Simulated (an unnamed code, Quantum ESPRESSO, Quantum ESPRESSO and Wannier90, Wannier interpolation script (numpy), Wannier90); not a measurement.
## ZrAl3: intrinsic spin Hall effect

Wanted: a Wannier model of ZrAl3 with spin–orbit coupling and its spin Hall conductivity.

Program: Quantum ESPRESSO and Wannier90. Level of theory: PBE, plane waves, spinors with spin–orbit coupling; Wannier interpolation. Results are calculated unless marked as measured.

Most raw output is cut from this account.

**1. The starting structure**

It takes space group Pm-3m (No. 221, cubic). Conventional cell: a = 4.082 Å, b = 4.082 Å, c = 4.082 Å, α = 90.00°, β = 90.00°, γ = 90.00°. Zr has 12 Al at 2.89 Å nearest. Nearest to Al lie 4 Zr at 2.89 Å and 8 Al at 2.89 Å. Farther neighbours are not listed.

The cell is taken from the Materials Project. The cell comes from a database of computed structures and need not be a phase that has been made.

**2. Self-consistent run**

A spin Hall current needs spin–orbit coupling here, so the states are spinors from the start. The run fixes the density and the energy scale for the windows of the Wannier step.

Contents of scf.in:

```
&control
  calculation = 'scf', prefix = 'w', outdir = './tmp', pseudo_dir = './pseudo'
/
&system
  ibrav = 0, nat = 4, ntyp = 2
  ecutwfc = 50
  occupations = 'smearing', smearing = 'fd', degauss = 0.003675
  nbnd = 53
  noncolin = .true., lspinorb = .true.
/
&electrons
  conv_thr = 1e-09, mixing_beta = 0.4, mixing_mode = 'plain', electron_maxstep = 100
/
CELL_PARAMETERS angstrom
 4.08195981 0.00000000 0.00000000
 0.00000000 4.08195981 0.00000000
 0.00000000 0.00000000 4.08195981
ATOMIC_SPECIES
 Zr 1.0 Zr.upf
 Al 1.0 Al.upf
ATOMIC_POSITIONS crystal
 Zr 0.00000000 0.00000000 0.00000000
 Al 0.00000000 0.50000000 0.50000000
 Al 0.50000000 0.00000000 0.50000000
 Al 0.50000000 0.50000000 0.00000000
K_POINTS automatic
 4 4 4 0 0 0
```

On the command line:

```
> OMP_NUM_THREADS=1 mpirun -n 4 pw.x -nk 4 -in scf.in > scf.out
```

Run time: 15 s. Hardware: 4 MPI ranks of Arm Neoverse V1, shared host; 61 s of CPU time.

Numbers from this step:

```
Fermi energy : 11.16 eV
```

The run, held to time reversal, converged; its Fermi energy lies at 11.16 eV on this program's zero.

**3. States along a path**

A path that lies mostly off the mesh serves as the test of the interpolation.

Contents of bands.in:

```
&control
  calculation = 'bands', prefix = 'w', outdir = './tmp', pseudo_dir = './pseudo', verbosity = 'low'
/
&system
  ibrav = 0, nat = 4, ntyp = 2
  ecutwfc = 50
  occupations = 'smearing', smearing = 'fd', degauss = 0.003675
  nbnd = 53
  noncolin = .true., lspinorb = .true.
/
&electrons
  conv_thr = 1e-09, mixing_beta = 0.4, mixing_mode = 'plain', electron_maxstep = 100, diago_full_acc = .true.
/
CELL_PARAMETERS angstrom
 4.08195981 0.00000000 0.00000000
 0.00000000 4.08195981 0.00000000
 0.00000000 0.00000000 4.08195981
ATOMIC_SPECIES
 Zr 1.0 Zr.upf
 Al 1.0 Al.upf
ATOMIC_POSITIONS crystal
 Zr 0.00000000 0.00000000 0.00000000
 Al 0.00000000 0.50000000 0.50000000
 Al 0.50000000 0.00000000 0.50000000
 Al 0.50000000 0.50000000 0.00000000
K_POINTS crystal_b
6
 0.00000000 0.00000000 0.00000000 10
 0.00000000 0.50000000 0.00000000 10
 0.50000000 0.50000000 0.00000000 10
 0.00000000 0.00000000 0.00000000 10
 0.50000000 0.50000000 0.50000000 10
 0.00000000 0.50000000 0.00000000 10
```

On the command line:

```
> OMP_NUM_THREADS=1 mpirun -n 4 pw.x -nk 4 -in bands.in > bands.out
```

Elapsed: 79 s, on 4 MPI ranks.

**4. States on the Wannier mesh**

This interface needs every point of a uniform mesh, without symmetry, and many empty states for the outer window.

Contents of nscf.in:

```
&control
  calculation = 'nscf', prefix = 'w', outdir = './tmp', pseudo_dir = './pseudo', verbosity = 'low'
/
&system
  ibrav = 0, nat = 4, ntyp = 2
  ecutwfc = 50
  occupations = 'smearing', smearing = 'fd', degauss = 0.003675
  nbnd = 94
  noncolin = .true., lspinorb = .true.
  nosym = .true., noinv = .true.
/
&electrons
  conv_thr = 1e-09, mixing_beta = 0.4, mixing_mode = 'plain', electron_maxstep = 100, diago_full_acc = .true.
/
CELL_PARAMETERS angstrom
 4.08195981 0.00000000 0.00000000
 0.00000000 4.08195981 0.00000000
 0.00000000 0.00000000 4.08195981
ATOMIC_SPECIES
 Zr 1.0 Zr.upf
 Al 1.0 Al.upf
ATOMIC_POSITIONS crystal
 Zr 0.00000000 0.00000000 0.00000000
 Al 0.00000000 0.50000000 0.50000000
 Al 0.50000000 0.00000000 0.50000000
 Al 0.50000000 0.50000000 0.00000000
K_POINTS crystal
27
 0.0000000000 0.0000000000 0.0000000000 0.03703704
 0.0000000000 0.0000000000 0.3333333333 0.03703704
 0.0000000000 0.0000000000 0.6666666667 0.03703704
 ... (the rest of the uniform mesh)
```

On the command line:

```
> OMP_NUM_THREADS=1 mpirun -n 4 pw.x -nk 4 -in nscf.in > nscf.out
```

Run time: 90 s. Hardware: 4 MPI ranks; 6 min of CPU time.

**5. Overlaps, projections and spin matrices**

Overlaps between neighbouring points give spreads and the position operator; the spin matrices serve the spin current.

Contents of pw2wan.in:

```
&inputpp
  outdir = './tmp', prefix = 'w', seedname = 'w'
  write_mmn = .true., write_amn = .true., write_spn = .true., spn_formatted = .true.
/
```

On the command line:

```
> OMP_NUM_THREADS=1 mpirun -n 4 pw2wannier90.x -in pw2wan.in > pw2wannier90.out
```

The job ended after 15 s (4 MPI ranks; 58 s of CPU time).

**6. Wannier90**

The subspace is chosen for smoothness across the zone with the frozen states kept; with no localisation steps the functions are the projections of the trial orbitals on that subspace.

Contents of w.win:

```
num_wann = 42
num_bands = 86
exclude_bands = 1-8
dis_win_max = 37.49
dis_froz_max = 13.16
dis_num_iter = 100
dis_conv_tol = 1e-7
dis_mix_ratio = 0.8
num_iter = 0
conv_tol = 1e-6
conv_window = 4
num_print_cycles = 50
guiding_centres = true
spinors = true
spn_formatted = true
write_u_matrices = true
begin projections
f=0.000000,0.000000,0.000000:s;p;d
f=0.000000,0.500000,0.500000:s;p
f=0.500000,0.000000,0.500000:s;p
f=0.500000,0.500000,0.000000:s;p
end projections
begin unit_cell_cart
ang
 4.08195981 0.00000000 0.00000000
 0.00000000 4.08195981 0.00000000
 0.00000000 0.00000000 4.08195981
end unit_cell_cart
begin atoms_frac
Zr 0.00000000 0.00000000 0.00000000
Al 0.00000000 0.50000000 0.50000000
Al 0.50000000 0.00000000 0.50000000
Al 0.50000000 0.50000000 0.00000000
end atoms_frac
mp_grid = 3 3 3
begin kpoints
 0.0000000000 0.0000000000 0.0000000000
 0.0000000000 0.0000000000 0.3333333333
 0.0000000000 0.0000000000 0.6666666667
 ... (the rest of the uniform mesh)
end kpoints
```

On the command line:

```
> OMP_NUM_THREADS=1 mpirun -n 4 wannier90.x w > wannier90.out
```

Wannier90's subspace iteration was stopped at its cap, which is common practice; the check of the interpolation is the first test of the model.

Numbers from this step:

```
gauge-invariant spread : 50.25 Å²
diagonal spread        : 5.80e-5 Å²
off-diagonal spread    : 35.71 Å²
total spread           : 85.96 Å²
```

**7. Check of the interpolation**

Before any sum the model is held against the path.

Contents of w.win:

```
(the same file with)
geninterp = true
```

On the command line:

```
> OMP_NUM_THREADS=1 postw90.x w > geninterp.out
```

Wannier model against the run's bands. The electronic bands at the labelled points (eV, zero at the Fermi level; # counts the bands kept):

| point | #11 | #12 | #13 | #14 | #15 | #16 | #17 | #18 |
| --- | --- | --- | --- | --- | --- | --- | --- | --- |
| Γ | -2.17 | -2.17 | 0.06 | 0.06 | 0.06 | 0.06 | 0.12 | 0.12 |
| halfway | -1.22 | -1.22 | 0.27 | 0.27 | 0.33 | 0.33 | 0.40 | 0.40 |
| X | 0.30 | 0.30 | 0.43 | 0.43 | 0.46 | 0.46 | 0.54 | 0.54 |
| halfway | -1.34 | -1.34 | 0.23 | 0.23 | 0.56 | 0.56 | 1.49 | 1.49 |
| M | -2.04 | -2.04 | -0.57 | -0.57 | 0.81 | 0.81 | 0.85 | 0.85 |
| halfway | -1.06 | -1.06 | -0.67 | -0.67 | 0.03 | 0.03 | 2.35 | 2.35 |
| Γ | -2.17 | -2.17 | 0.06 | 0.06 | 0.06 | 0.06 | 0.12 | 0.12 |
| halfway | -2.50 | -2.50 | 0.34 | 0.34 | 1.41 | 1.41 | 1.44 | 1.44 |
| R | -2.92 | -2.92 | -2.92 | -2.92 | -0.63 | -0.63 | 1.61 | 1.61 |
| halfway | -3.07 | -3.07 | -0.95 | -0.95 | 1.33 | 1.33 | 2.12 | 2.12 |
| X | 0.30 | 0.30 | 0.43 | 0.43 | 0.46 | 0.46 | 0.54 | 0.54 |

The same for DFT:

| point | #11 | #12 | #13 | #14 | #15 | #16 | #17 | #18 |
| --- | --- | --- | --- | --- | --- | --- | --- | --- |
| Γ | -2.17 | -2.17 | 0.06 | 0.06 | 0.06 | 0.06 | 0.12 | 0.12 |
| X | 0.19 | 0.19 | 0.47 | 0.47 | 0.61 | 0.61 | 0.72 | 0.72 |
| M | -1.83 | -1.83 | 0.54 | 0.54 | 0.62 | 0.62 | 1.24 | 1.24 |
| Γ | -2.17 | -2.17 | 0.06 | 0.06 | 0.06 | 0.06 | 0.12 | 0.12 |
| R | -3.13 | -3.13 | -3.13 | -3.13 | 0.62 | 0.62 | 1.82 | 1.82 |
| X | 0.19 | 0.19 | 0.47 | 0.47 | 0.61 | 0.61 | 0.72 | 0.72 |

Read from the output:

```
miss along the path near the Fermi energy, r.m.s.  : 0.2114 eV
miss along the path near the Fermi energy, largest : 1.254 eV
```

**8. Berry-phase sums**

Now the model is summed over the zone. Several meshes show the convergence; the finer ones use the symmetry of the state to skip equivalent points.

A script takes Wannier90's subspace and gauge as they are, with no iterations of its own, and reads the exact spin matrices. Pairs of states closer than 0.02 eV are damped in the spin and orbital sums (the key broadening serves the optics alone). Meshes are rounded to multiples of the Wannier mesh, and the results are averaged over the point group, which imposes its zeros and equalities. 

Contents of berry.in:

```
seed = w
model = wannier90
reduce_mesh = true
fermi_energy = 11.16144
temperature = 300
threads = 4
electrons = 13
meshes = 24 24 24  51 51 51  78 78 78
outer_window = 0.36 37.49
frozen_window = 0.36 13.16
broadening = 0.2
```

On the command line:

```
> python berry.py berry.in
```

Wall time 43 s (4 threads); peak memory 0.35 GiB; 2.7 min of CPU time.

The model misses the run's bands near the Fermi energy by more than 50 meV r.m.s. or 400 meV, so its sums are not taken as properties.

Read from the output:

```
least singular value of the projections            : 0.09564
miss along the path near the Fermi energy, r.m.s.  : 0.2114 eV
miss along the path near the Fermi energy, largest : 1.254 eV
```

**9. Spin Hall conductivity by postw90**

postw90 gives one component by its own formula, as a check of size and sign.

Contents of w.win:

```
(the same file with)
berry = true
berry_task = shc
shc_method = qiao
berry_kmesh = 15 15 15
shc_alpha = 1
shc_beta = 2
shc_gamma = 3
kubo_adpt_smr = false
kubo_smr_fixed_en_width = 0.02
fermi_energy_min = 10.1614
fermi_energy_max = 12.1614
fermi_energy_step = 0.1
```

On the command line:

```
> OMP_NUM_THREADS=1 mpirun -n 4 postw90.x w > shc.out
```

T = 0 K, mesh [15, 15, 15]. Table of spin Hall conductivity, z:xy by shift of the Fermi energy, zero at the Fermi energy typed for the model:

| shift of the Fermi energy (eV) | spin Hall conductivity, z:xy ((hbar/e) S/cm) |
| --- | --- |
| -1.000 | -44.6 |
| -0.900 | -63.7 |
| -0.800 | -84.5 |
| -0.700 | -120 |
| -0.600 | -90.2 |
| -0.500 | -232 |
| -0.400 | -115 |
| -0.300 | -37.1 |
| -0.200 | -65.4 |
| -0.100 | 238 |
| 0.000 | -33.3 |
| 0.100 | -167 |
| 0.200 | -390 |
| 0.300 | 874 |
| 0.400 | 1543 |
| 0.500 | -2108 |
| 0.600 | -41.5 |
| 0.700 | 140 |
| 0.800 | -154 |
| 0.900 | -425 |
| 1.000 | 258 |

The scan is centred on the Fermi energy typed for the model. At zero temperature and on this coarse mesh it is a rough check.

**10. What came out**

```yaml
hall_conductivities: none obtained
```

What this shows: No Hall value is taken from this chain: the model missed its limits, as told above.

[Logs and program files are shortened in this print: banners, set-up blocks, solver, clock and traceback lines can be left out without a mark of their own.]

[Logs are printed without paths, hosts, clocks, repeated set-up lines and the standing remarks that a program may print on its own settings, such as how far it seeks lower states.]

[Hosts, paths, dates, database ids (printed as entryN), source tags and the programs' standing remarks are cut or masked in the printed files.]

[Where a cell is said to come from a database of computed structures, the database is the Materials Project.]

[Lattice constants of own cells that a recipe calls measured were typed without a cited source.]

[This study's Quantum ESPRESSO runs used version 7.5.]
